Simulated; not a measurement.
**The substitutional impurity Sn_N in AlGaN2 (P3m1) at charge −1**

Aim: the structure, spin and electronic states of Sn_N in AlGaN2 (P3m1) with charge −1. The model is a cell of 32 host atoms with 1 N taken out and 1 Sn put in.

Program: an electronic-structure code. Level of theory: plane-wave PAW DFT, PBEsol; relaxation and single points of a defect supercell at fixed charge in a uniform background. Results are calculated unless marked as measured.

## 1. The structure

The cell holds 32 atoms: 8 Al, 8 Ga, 15 N and 1 Sn. Its edges and angles: a = 6.293 Å, b = 6.293 Å, c = 10.193 Å, α = 90.0°, β = 90.0°, γ = 120.0°. It derives from AlGaN2 (space group P3m1). Nearest the centre at fractional (0.500, 0.500, 0.314): Sn28 at 0.00 Å, Al25 at 1.90 Å, Ga10 at 1.93 Å, Ga26 at 1.93 Å, Ga2 at 1.93 Å, N15 at 3.07 Å, N31 at 3.07 Å, N7 at 3.07 Å. The cell carries charge −1.

Structure file:

```xyz
32
Lattice="6.2932 0.0000 0.0000 -3.1466 5.4501 0.0000 0.0000 0.0000 10.1928" Properties=species:S:1:pos:R:3 pbc="T T T"
Al    0.0000    0.0000    5.0940
Ga    1.5733    0.9083    2.5340
N     1.5733    0.9083    0.5735
N     0.0000    0.0000    3.1961
Al    0.0000    0.0000   10.1904
Ga    1.5733    0.9083    7.6304
N     1.5733    0.9083    5.6699
N     0.0000    0.0000    8.2925
Al   -1.5733    2.7250    5.0940
Ga    0.0000    3.6334    2.5340
N     0.0000    3.6334    0.5735
N    -1.5733    2.7250    3.1961
Al   -1.5733    2.7250   10.1904
Ga    0.0000    3.6334    7.6304
N     0.0000    3.6334    5.6699
N    -1.5733    2.7250    8.2925
Al    3.1466    0.0000    5.0940
Ga    4.7199    0.9083    2.5340
N     4.7199    0.9083    0.5735
N     3.1466    0.0000    3.1961
Al    3.1466    0.0000   10.1904
Ga    4.7199    0.9083    7.6304
N     4.7199    0.9083    5.6699
N     3.1466    0.0000    8.2925
Al    1.5733    2.7250    5.0940
Ga    3.1466    3.6334    2.5340
N     3.1466    3.6334    0.5735
Sn    1.5733    2.7250    3.1961
Al    1.5733    2.7250   10.1904
Ga    3.1466    3.6334    7.6304
N     3.1466    3.6334    5.6699
N     1.5733    2.7250    8.2925
```

Known beforehand: the electronic dielectric constant, (5.11, 5.11, 5.28), and the static one, (9.10, 9.10, 10.27), computed on the host (DFPT, PBEsol).

The cell's shortest repeat is 6.3 Å.

The run is spin-polarised, with the moment locked to 2 μB.

## 2. Relaxing the atoms, PBEsol

The atoms start from small random displacements, which break the site symmetry. Forces are taken on a 2×2×2 shifted mesh. The cell holds 1 electron more than the neutral one, with a uniform background that keeps it neutral on the whole. The moment is locked at 2 μB to get this spin state; other moments, where tried, are runs of their own.

Contents of qm1_M2.relax/input.yaml:

```yaml
crystal:
  lattice:
    - [3.14660603, 0.0, 0.0]
    - [-1.57330301, 2.72504075, 0.0]
    - [0.0, 0.0, 5.09640769]
  atoms:
    - { symbol: Al, position: [0.0, 0.0, 0.99952637] }
    - { symbol: Ga, position: [0.66666667, 0.33333333, 0.49720556] }
    - { symbol: "N", position: [0.66666667, 0.33333333, 0.11253639] }
    - { symbol: "N", position: [0.0, 0.0, 0.62713169] }
  supercell: [2, 2, 2]
  defects: [{ substitution: { at: 27, symbol: Sn } }]
total_charge: -1
basis:
  ecutwfc: 420
  xc_grid: 2
hamiltonian:
  xc: pbesol
  pseudopotentials: { kind: paw, paw: { folder: soft_1 }, xc_functional: pbe }
kpoints:
  mp_grid: { grid: [2, 2, 2], shift: [0.5, 0.5, 0.5] }
magnetization:
  spin_polarized: true
  initial_magnetization: 2
  spin_locking: { lock_magnetization: hard }
scf:
  occupations: { method: fixed }
  max_iter: 100
output:
  forces: true
  charged_corrections: { epsilon: [5.11, 5.11, 5.28], static_epsilon: [9.1, 9.1, 10.27] }
relax:
  f_tol: 0.01
  max_steps: 80
  random_displacement: { seed: 7563 }
checkpoint:
  write: "../qm1_M2.relax.run"
  compress: false
  write_wavefunctions: true
  write_every: 100000
```

Launch:

```sh
dft run input.yaml --threads 4 --pin off --max-ram 15073MiB --backend cpu --events-out ev --progress --plain --runs-dir out
```

Numbers of over 12 decimals in the logs are rounded to 6 here.

Output:

```text
[... repeated set-up lines and file paths are left out, and long positions are rounded to six places ...]
Engine: dft, x86_64-unknown-linux-gnu
Pseudopotentials: kind: paw
Pseudopotential: Al, paw, valence charge 3, recommended cutoff 420 eV (normal), soft_1/Al.paw
Pseudopotential: Ga, paw, valence charge 13, recommended cutoff 420 eV (normal), soft_1/Ga.paw
Pseudopotential: N, paw, valence charge 5, recommended cutoff 420 eV (normal), soft_1/N.paw
Pseudopotential: Sn, paw, valence charge 14, recommended cutoff 420 eV (normal), soft_1/Sn.paw
Functional definition: PBEsol
  exchange = pbesol_x
  correlation = pbesol_c
Crystal: 32 atoms, lattice volume = 349.598 Å³
Basis set: ecut = 420 eV, 6779 PW (Γ), exchange–correlation on 90×90×144 points (8 copies of the dense FFT grid, shifted against one another)
Bands: 142, of which v1, the nominal top of the filled ones, is band 109 counted from 1 (108 counted from 0)
Symmetry: 1 space group operations
k-points: 4 of 8 (time reversal used)
Non-local potential: Al, projectors of the file, l = 0: 2, l = 1: 2, l = 2: 1
Non-local potential: Ga, projectors of the file, l = 0: 2, l = 1: 2, l = 2: 3, l = 3: 1
Non-local potential: N, projectors of the file, l = 0: 2, l = 1: 2, l = 2: 1
Non-local potential: Sn, projectors of the file, l = 0: 2, l = 1: 2, l = 2: 2, l = 3: 1
PAW form: soft (Blöchl's): semilocal exchange-correlation on the pseudo side does not see the compensation charge
PAW frozen core: Al, regenerated for the run's functional, and the local potential with it (the file was generated under x = pbe(κ = 0.804, μ = 0.219515), c = pbe(β = 0.066725))
PAW frozen core: Ga, regenerated for the run's functional, and the local potential with it (the file was generated under x = pbe(κ = 0.804, μ = 0.219515), c = pbe(β = 0.066725))
PAW frozen core: N, regenerated for the run's functional, and the local potential with it (the file was generated under x = pbe(κ = 0.804, μ = 0.219515), c = pbe(β = 0.066725))
PAW frozen core: Sn, regenerated for the run's functional, and the local potential with it (the file was generated under x = pbe(κ = 0.804, μ = 0.219515), c = pbe(β = 0.066725))
PAW one-centre angular grid: Al, 110 points (default); XC on 64 Gauss nodes
PAW one-centre angular grid: Ga, 590 points (default); XC on 64 Gauss nodes
PAW one-centre angular grid: N, 110 points (default); XC on 64 Gauss nodes
PAW one-centre angular grid: Sn, 590 points (default); XC on 64 Gauss nodes
Initial density: superposition of atomic densities (chi_scale 0.1, normalization cell, long waves kept (reshape's long-wave potential 0.73 eV rms))
Starting moments: Σ|m| = 2 μB on 32 of 32 sites
Initial wavefunctions: pseudopotential atomic-orbital guess
Functional: x = pbesol(κ = 0.804, μ = 0.123457), c = pbesol(β = 0.046)
SCF iter   1: F=—  HF=-45780.612743 eV  |F-HF|=—  |Δ(HF+E_count)|=         —  Δρ=5.20e-2 (↑4.92e-2 ↓5.20e-2)  dr2=5.57e1  dr2_m=1.78e-1  M=2.000 μB ∫|m|=2.010 μB  β_m=0.30  ethr=3.10e-3  ⟨swp⟩=5.0  Hψ=3806  notcnv=0  defer=228
preconditioner: auto → Resta (q_TF=auto, 2.522 Å⁻¹)  ε∞=4.2  [insulator: Δε(μ)=0.001 eV  Ē_g=15.959 eV  n_scr=98 (ndim 8)  ℏωp=28.6 eV  f_vac=0.000  ε∞_Penn≈4.2]
spin=Collinear: Resta preconditioning applied to the charge; magnetization (m = ρ↑ − ρ↓) channel mixes plain (no charge-response kernel on spin).
SCF iter   2: F=—  HF=-45771.301179 eV  |F-HF|=—  |Δ(HF+E_count)|=    9.31e0  Δρ=3.20e-2 (↑2.92e-2 ↓3.20e-2)  dr2=1.45e1  dr2_m=9.24e-2  M=2.000 μB ∫|m|=2.002 μB  β_m=0.45  ethr=3.10e-3  ⟨swp⟩=2.8  Hψ=1655  notcnv=0  defer=244
SCF iter   3: F=—  HF=-45767.819457 eV  |F-HF|=—  |Δ(HF+E_count)|=    3.48e0  Δρ=1.40e-2 (↑1.36e-2 ↓1.40e-2)  dr2=2.64e0  dr2_m=8.80e-3  M=2.000 μB ∫|m|=2.003 μB  β_m=0.49  ethr=3.10e-3  ⟨swp⟩=3.1  Hψ=1774  notcnv=0  defer=235
SCF iter   4: F=—  HF=-45767.285395 eV  |F-HF|=—  |Δ(HF+E_count)|=   5.34e-1  Δρ=5.85e-3 (↑5.44e-3 ↓5.85e-3)  dr2=3.65e-1  dr2_m=3.60e-3  M=2.000 μB ∫|m|=2.010 μB  β_m=0.61  ethr=1.21e-3  ⟨swp⟩=2.2  Hψ=1256  notcnv=0  defer=235
SCF iter   5: F=—  HF=-45767.214756 eV  |F-HF|=—  |Δ(HF+E_count)|=   7.06e-2  Δρ=1.40e-3 (↑1.40e-3 ↓1.28e-3)  dr2=2.66e-2  dr2_m=5.88e-4  M=2.000 μB ∫|m|=2.018 μB  β_m=0.73  ethr=1.67e-4  ⟨swp⟩=3.0  Hψ=1351  notcnv=0  defer=248
SCF iter   6: F=—  HF=-45767.217465 eV  |F-HF|=—  |Δ(HF+E_count)|=   2.71e-3  Δρ=6.88e-4 (↑6.56e-4 ↓6.88e-4)  dr2=4.79e-3  dr2_m=4.95e-5  M=2.000 μB ∫|m|=2.018 μB  β_m=0.70  ethr=1.22e-5  ⟨swp⟩=2.4  Hψ=2003  notcnv=0  defer=248
SCF iter   7: F=—  HF=-45767.216963 eV  |F-HF|=—  |Δ(HF+E_count)|=   5.02e-4  Δρ=1.83e-4 (↑1.83e-4 ↓1.72e-4)  dr2=4.06e-4  dr2_m=1.10e-5  M=2.000 μB ∫|m|=2.018 μB  β_m=0.76  ethr=2.20e-6  ⟨swp⟩=2.1  Hψ=1777  notcnv=0  defer=248
SCF iter   8: F=—  HF=-45767.216973 eV  |F-HF|=—  |Δ(HF+E_count)|=   1.05e-5  Δρ=6.67e-5 (↑6.67e-5 ↓6.39e-5)  dr2=6.79e-5  dr2_m=8.29e-7  M=2.000 μB ∫|m|=2.018 μB  β_m=0.72  ethr=1.86e-7  ⟨swp⟩=2.0  Hψ=1760  notcnv=0  defer=248
SCF iter   9: F=—  HF=-45767.216968 eV  |F-HF|=—  |Δ(HF+E_count)|=   5.24e-6  Δρ=2.77e-5 (↑2.68e-5 ↓2.77e-5)  dr2=8.72e-6  dr2_m=1.91e-7  M=2.000 μB ∫|m|=2.018 μB  β_m=0.72  ethr=3.11e-8  ⟨swp⟩=2.0  Hψ=1774  notcnv=0  defer=248
SCF iter  10: F=—  HF=-45767.216969 eV  |F-HF|=—  |Δ(HF+E_count)|=   7.65e-7  Δρ=1.19e-5 (↑1.09e-5 ↓1.19e-5)  dr2=1.63e-6  dr2_m=3.88e-8  M=2.000 μB ∫|m|=2.018 μB  β_m=0.76  ethr=1.15e-9  ⟨swp⟩=4.0  Hψ=3698  notcnv=0
SCF iter  11: F=-45767.216969 eV  HF=-45767.216969 eV  |F-HF|=1.85e-7  |Δ(HF+E_count)|=   2.06e-7  Δρ=5.60e-6 (↑5.60e-6 ↓4.48e-6)  dr2=3.68e-7  dr2_m=6.11e-9  M=2.000 μB ∫|m|=2.018 μB  ethr=7.49e-10  ⟨swp⟩=3.0  Hψ=2912  notcnv=0
SCF 1 converged in 11 iterations: F = -45767.216969 eV  dr2 = 3.68e-7
  greatest PAW one-centre occupation: 0.997 electrons in one spin orbital (limit 2), on the Ga atom at site 1 (counted from 0), in its partial waves of l = 2
relax step   1: F+E_penalty+E_count = -45767.21696869 eV  Δ(F+E_penalty+E_count) = +0.000e0 eV  max|allowed force component| = 1.747e1 eV/Å  Δτ_max = 0.0000 Å  (11 SCF iters, dr2 threshold 2.50e-6 eV, accepted)
[... the SCF cycles and remarks between the steps are left out from here to the last step ...]
relax step   2: F+E_penalty+E_count = -45774.85823200 eV  Δ(F+E_penalty+E_count) = -7.641e0 eV  max|allowed force component| = 7.115e0 eV/Å  Δτ_max = 0.1949 Å  (8 SCF iters, dr2 threshold 1.00e-4 eV, accepted)
relax step   3: F+E_penalty+E_count = -45778.91316039 eV  Δ(F+E_penalty+E_count) = -4.055e0 eV  max|allowed force component| = 1.262e0 eV/Å  Δτ_max = 0.1975 Å  (7 SCF iters, dr2 threshold 1.00e-4 eV, accepted)
[...]
SCF iter   2: F=—  HF=-45779.585700 eV  |F-HF|=—  |Δ(HF+E_count)|=   2.97e-5  Δρ=1.33e-4 (↑1.11e-4 ↓1.33e-4)  dr2=9.72e-5  dr2_m=1.85e-6  M=2.000 μB ∫|m|=2.065 μB  β_m=0.63  ethr=9.15e-8  ⟨swp⟩=1.0  Hψ=1200  notcnv=0  defer=241
SCF iter   3: F=—  HF=-45779.585659 eV  |F-HF|=—  |Δ(HF+E_count)|=   4.10e-5  Δρ=1.71e-5 (↑1.69e-5 ↓1.71e-5)  dr2=3.84e-6  dr2_m=2.39e-8  M=2.000 μB ∫|m|=2.065 μB  β_m=0.60  ethr=4.46e-8  ⟨swp⟩=2.0  Hψ=1728  notcnv=0  defer=212
SCF iter   4: F=—  HF=-45779.585658 eV  |F-HF|=—  |Δ(HF+E_count)|=   5.00e-7  Δρ=6.62e-6 (↑6.62e-6 ↓6.55e-6)  dr2=5.65e-7  dr2_m=3.63e-9  M=2.000 μB ∫|m|=2.065 μB  β_m=0.77  ethr=1.76e-9  ⟨swp⟩=2.0  Hψ=1732  notcnv=0  defer=212
SCF iter   5: F=-45779.585658 eV  HF=-45779.585658 eV  |F-HF|=7.05e-8  |Δ(HF+E_count)|=   5.52e-8  Δρ=2.35e-6 (↑2.26e-6 ↓2.35e-6)  dr2=7.16e-8  dr2_m=2.29e-10  M=2.000 μB ∫|m|=2.065 μB  ethr=4.59e-11  ⟨swp⟩=4.0  Hψ=3378  notcnv=0
SCF 8 converged in 5 iterations: F = -45779.585658 eV  dr2 = 7.16e-8
relax step   8: F+E_penalty+E_count = -45779.58565824 eV  Δ(F+E_penalty+E_count) = -3.722e-4 eV  max|allowed force component| = 8.558e-3 eV/Å  Δτ_max = 0.0043 Å  (5 SCF iters, accepted)
NSCF: frozen V_eff on 4 k-points
the band table was solved once a step of the walk had ended and its energy, with any forces and stress, was formed, with the checks that follow a solve (5820 applications of the Hamiltonian). They found nothing against the state; [...]
SCF converged after 5 iterations
Magnetization: 2.0000 μB (110.0000 up, 108.0000 down)
Absolute magnetization: 2.0694 μB (∫|ρ↑−ρ↓|, with the PAW one-centre terms)
Spin contamination: 0.0031 ħ² per cell (⟨S²⟩ above its minimum at these occupations)
Per-site moments (μB) at R_I (Å): [(0.00202657, 0.768850), (0.047606, 0.808964), (0.074581, 0.769198), [... 29 left out ...]
Free energy (F): -45779.585658 eV
Harris-Foulkes:  -45779.585658 eV  (|F-HF|=7.05e-8)
Internal energy: -45779.585658 eV  (E = F + TS)
E sigma→0 (E₀):  -45779.585658 eV
Fermi energy:    11.751478 (↑ 11.918926, ↓ 11.448203) eV
--- Per-component energies (eV) ---
  E_band       = 66.545409
  E_kinetic    = 3265.371982
  E_local      = -16842.626000  (includes V_loc(G=0)·N_el)
  E_nonlocal   = 45.466195
  E_hartree    = 9754.529525
  E_xc         = -1846.736010
  E_vxc        = -1936.811515  (∫ρ·V_xc dr)
  E_paw        = -25452.527336  (= ΣΔE_a)
  E_vpaw       = -3973.922963  (= ΣTr[D̂ρ^β])
  E_aug_tail   = 0.011622  (compensation charges beyond the density's cutoff)
  E_ewald      = -14710.838903
  E_core_change = 7.763267  (= ΣΔE_core)
  E_smearing   = -0.000000  (= −TS)
  E_closure    = 0.000000  (closes the sum)
  E_deformation_potential = -18.576975  (in the stress; not in F)
  Σ components = -45779.585658   (vs F -45779.585658, Δ=0.00e0)
--- Forces (eV/Å), atoms counted from 1 ---
  atom   1  Al    -0.00119093    -0.00022997     0.00015491
  atom   2  Ga    -0.00457216    -0.00855755    -0.00081059
  atom   3  N      0.00106735    -0.00591360     0.00270152
  atom   4  N     -0.00232757     0.00300223    -0.00210828
  atom   5  Al    -0.00170195     0.00155349    -0.00093765
  atom   6  Ga     0.00034251     0.00118361     0.00548721
  atom   7  N     -0.00017591     0.00347125    -0.00331124
  atom   8  N      0.00245570    -0.00107212    -0.00130217
  atom   9  Al    -0.00292282    -0.00149864     0.00028276
  atom  10  Ga    -0.00567057     0.00238763     0.00283752
  atom  11  N     -0.00783756     0.00488387     0.00516228
  atom  12  N      0.00428378     0.00051467    -0.00601289
  atom  13  Al     0.00067081    -0.00117316    -0.00168587
  atom  14  Ga     0.00141876    -0.00050232     0.00492597
  atom  15  N      0.00557256    -0.00316508    -0.00543588
  atom  16  N      0.00032753     0.00258197     0.00020119
  atom  17  Al     0.00052104     0.00233694     0.00007664
  atom  18  Ga     0.00057678    -0.00005267    -0.00139873
  atom  19  N      0.00132979     0.00012057     0.00439999
  atom  20  N     -0.00136105    -0.00384541    -0.00718767
  atom  21  Al     0.00113863    -0.00010481    -0.00147784
  atom  22  Ga     0.00029605    -0.00035033     0.00031962
  atom  23  N     -0.00039578     0.00022173    -0.00282368
  atom  24  N     -0.00288585    -0.00167892     0.00060607
  atom  25  Al    -0.00088981     0.00034725    -0.00680206
  atom  26  Ga     0.00643953     0.00740459    -0.00325106
  atom  27  N      0.00393668     0.00080225     0.00069798
  atom  28  Sn     0.00558244    -0.00130781     0.00304146
  atom  29  Al     0.00110816     0.00019787     0.00328322
  atom  30  Ga    -0.00086063    -0.00009779     0.00639964
  atom  31  N     -0.00284610    -0.00160732    -0.00246447
  atom  32  N     -0.00147518     0.00015193     0.00647653
  max |Σ_I F_I| component: 4.58e-5 eV/Å
--- Charged-cell corrections in eV (Makov–Payne, q = -1.000 e, ε = [9.100, 9.100, 10.270]) ---
  F (periodic)     = -45779.585658  (uncorrected; the corrections below are reported, never added to it)
  E_corr1          = +0.280436  (monopole, q²α_M/2ε̄L, of the cell on which ε is isotropic)
  F Makov-Payne    = -45779.305222  (F + E_corr1; no measured alignment; for a localised charge, not one spread in a band: unchecked)
  no potential alignment in this run, which stands beside a crystal: run the host's input off dft write-host-input, and read the two finished runs by dft place-levels (neither reads a slab, a wire or a sheet, whose cell leaves a vacuum)
--- Band table (eV; the first three rows and the last of 8) ---
  k-point 0 ↑: bands = ["-9.3024", "-9.2941", "-9.1676", "-9.1349", [... 134 left out ...] "18.2145", "18.5067", "18.6236", "18.7782"]
  k-point 1 ↑: bands = ["-9.3024", "-9.2941", "-9.1676", "-9.1349", [... 134 left out ...] "18.2145", "18.5066", "18.6235", "18.7786"]
  [... further k-points left out ...]
--- Relaxed structure (8 steps of the walk, 8 accepted, 0 SCFs on fresh bases) ---
  F+E_penalty+E_count = -45779.58565824 eV   max|allowed force component| = 8.558e-3 eV/Å
  atoms:
    - { symbol: Al, position: [0.000477, -0.002838, 0.505201] }
    - { symbol: Ga, position: [0.300230, 0.100374, 0.225608] }
    - { symbol: N, position: [0.329823, 0.159759, 0.033495] }
    - { symbol: N, position: [-0.005181, 0.002625, 0.322436] }
    - { symbol: Al, position: [-0.003933, 0.001471, 0.993580] }
    - { symbol: Ga, position: [0.328291, 0.156189, 0.759231] }
    - { symbol: N, position: [0.326262, 0.153213, 0.572055] }
    - { symbol: N, position: [-0.005945, 0.003484, 0.812891] }
    - { symbol: Al, position: [0.000453, 0.501423, 0.504385] }
    - { symbol: Ga, position: [0.301996, 0.695614, 0.226524] }
    - { symbol: N, position: [0.329760, 0.667805, 0.033905] }
    - { symbol: N, position: [-0.003306, 0.491656, 0.321952] }
    - { symbol: Al, position: [-0.003730, 0.492091, 0.993590] }
    - { symbol: Ga, position: [0.328467, 0.669119, 0.759005] }
    - { symbol: N, position: [0.326506, 0.671106, 0.571787] }
    - { symbol: N, position: [-0.005581, 0.488147, 0.812889] }
    - { symbol: Al, position: [0.496204, -0.002816, 0.504422] }
    - { symbol: Ga, position: [0.831637, 0.165965, 0.255153] }
    - { symbol: N, position: [0.832445, 0.165106, 0.059665] }
    - { symbol: N, position: [0.506012, 0.000841, 0.322003] }
    - { symbol: Al, position: [0.505489, 0.001290, 0.993567] }
    - { symbol: Ga, position: [0.832561, 0.165068, 0.742836] }
    - { symbol: N, position: [0.832258, 0.165397, 0.556235] }
    - { symbol: N, position: [0.509481, 0.003167, 0.812871] }
    - { symbol: Al, position: [0.499248, 0.498334, 0.551698] }
    - { symbol: Ga, position: [0.896825, 0.697197, 0.225716] }
    - { symbol: N, position: [0.837831, 0.667760, 0.033594] }
    - { symbol: Sn, position: [0.500343, 0.496733, 0.318030] }
    - { symbol: Al, position: [0.499196, 0.498392, 0.999899] }
    - { symbol: Ga, position: [0.841395, 0.669288, 0.759177] }
    - { symbol: N, position: [0.844369, 0.671334, 0.572003] }
    - { symbol: N, position: [0.499464, 0.498157, 0.808430] }
```

Wall time 59 s (4 threads of Intel Xeon Platinum 8375C at 2.90GHz (Ice Lake), shared host); peak memory 1.5 GiB.

Relaxation path:

```
step  energy less that of the first step (eV)  largest force component (eV/Å)
   1                                   0.0000                         17.4654
   2                                  -7.6413                          7.1146
   3                                 -11.6962                          1.2624
   4                                 -12.1134                          0.8091
   5                                 -12.3421                          0.4471
   6                                 -12.3638                          0.1504
   7                                 -12.3683                          0.0329
   8                                 -12.3687                          0.0086
```

The atoms that moved most (Å, from the sites as typed, ahead of the random displacement, the mean shift of all atoms taken out):

| atom | dx | dy | dz | length |
| --- | --- | --- | --- | --- |
| Al25 | 0.000 | 0.000 | 0.524 | 0.524 |
| Ga2 | 0.000 | -0.352 | -0.240 | 0.426 |
| Ga26 | 0.303 | 0.176 | -0.239 | 0.424 |
| Ga10 | -0.289 | 0.167 | -0.231 | 0.406 |
| N3 | -0.001 | -0.028 | -0.238 | 0.240 |
| N27 | 0.024 | 0.015 | -0.237 | 0.239 |
| N11 | -0.027 | 0.015 | -0.234 | 0.236 |
| N7 | -0.003 | -0.064 | 0.155 | 0.168 |

The relaxed structure:

```xyz
32
Lattice="6.2932 0.0000 0.0000 -3.1466 5.4501 0.0000 0.0000 0.0000 10.1928" Properties=species:S:1:pos:R:3 pbc="T T T"
Al    0.0119   -0.0155    5.1494
Ga    1.5736    0.5470    2.2996
N     1.5729    0.8707    0.3414
N    -0.0409    0.0143    3.2865
Al   -0.0294    0.0080   10.1274
Ga    1.5745    0.8512    7.7387
N     1.5711    0.8350    5.8308
N    -0.0484    0.0190    8.2857
Al   -1.5749    2.7328    5.1411
Ga   -0.2883    3.7912    2.3089
N    -0.0261    3.6396    0.3456
N    -1.5679    2.6796    3.2816
Al   -1.5719    2.6819   10.1275
Ga   -0.0383    3.6468    7.7364
N    -0.0569    3.6576    5.8281
N    -1.5711    2.6604    8.2856
Al    3.1316   -0.0153    5.1415
Ga    4.7114    0.9045    2.6007
N     4.7192    0.8998    0.6082
N     3.1818    0.0046    3.2821
Al    3.1771    0.0070   10.1272
Ga    4.7201    0.8996    7.5716
N     4.7171    0.9014    5.6696
N     3.1963    0.0173    8.2854
Al    1.5738    2.7160    5.6234
Ga    3.4501    3.7998    2.3007
N     3.1715    3.6393    0.3424
Sn    1.5857    2.7072    3.2416
Al    1.5733    2.7163   10.1918
Ga    3.1891    3.6477    7.7381
N     3.2014    3.6588    5.8303
N     1.5757    2.7150    8.2402
```

The largest force component ends at 0.0086 eV/Å, within the tolerance of 0.01 eV/Å. The energy fell by 12.37 eV, counted from the randomly displaced start.

Neighbours of Sn28 at the end:

```csv
atom,distance (Å)
Ga2,2.357
Ga26,2.357
Ga10,2.357
Al25,2.382
N20,3.139
N12,3.140
N4,3.146
N7,3.195
N31,3.196
N15,3.208
Al29,3.243
```

(Part 1 of 3 ends here.)

[Logs are printed without paths, hosts, clocks, repeated set-up lines and the standing remarks that a program may print on its own settings, such as how far it seeks lower states.]

[Hosts, paths, dates, database ids (printed as entryN), source tags and the programs' standing remarks are cut or masked in the printed files.]

[A defect's name tells the site on which it was built; relaxed atoms can leave that site.]

[For some hosts the program warned that the k-mesh of the response run may be too coarse for force constants and the static dielectric constant; such warnings are not shown here.]
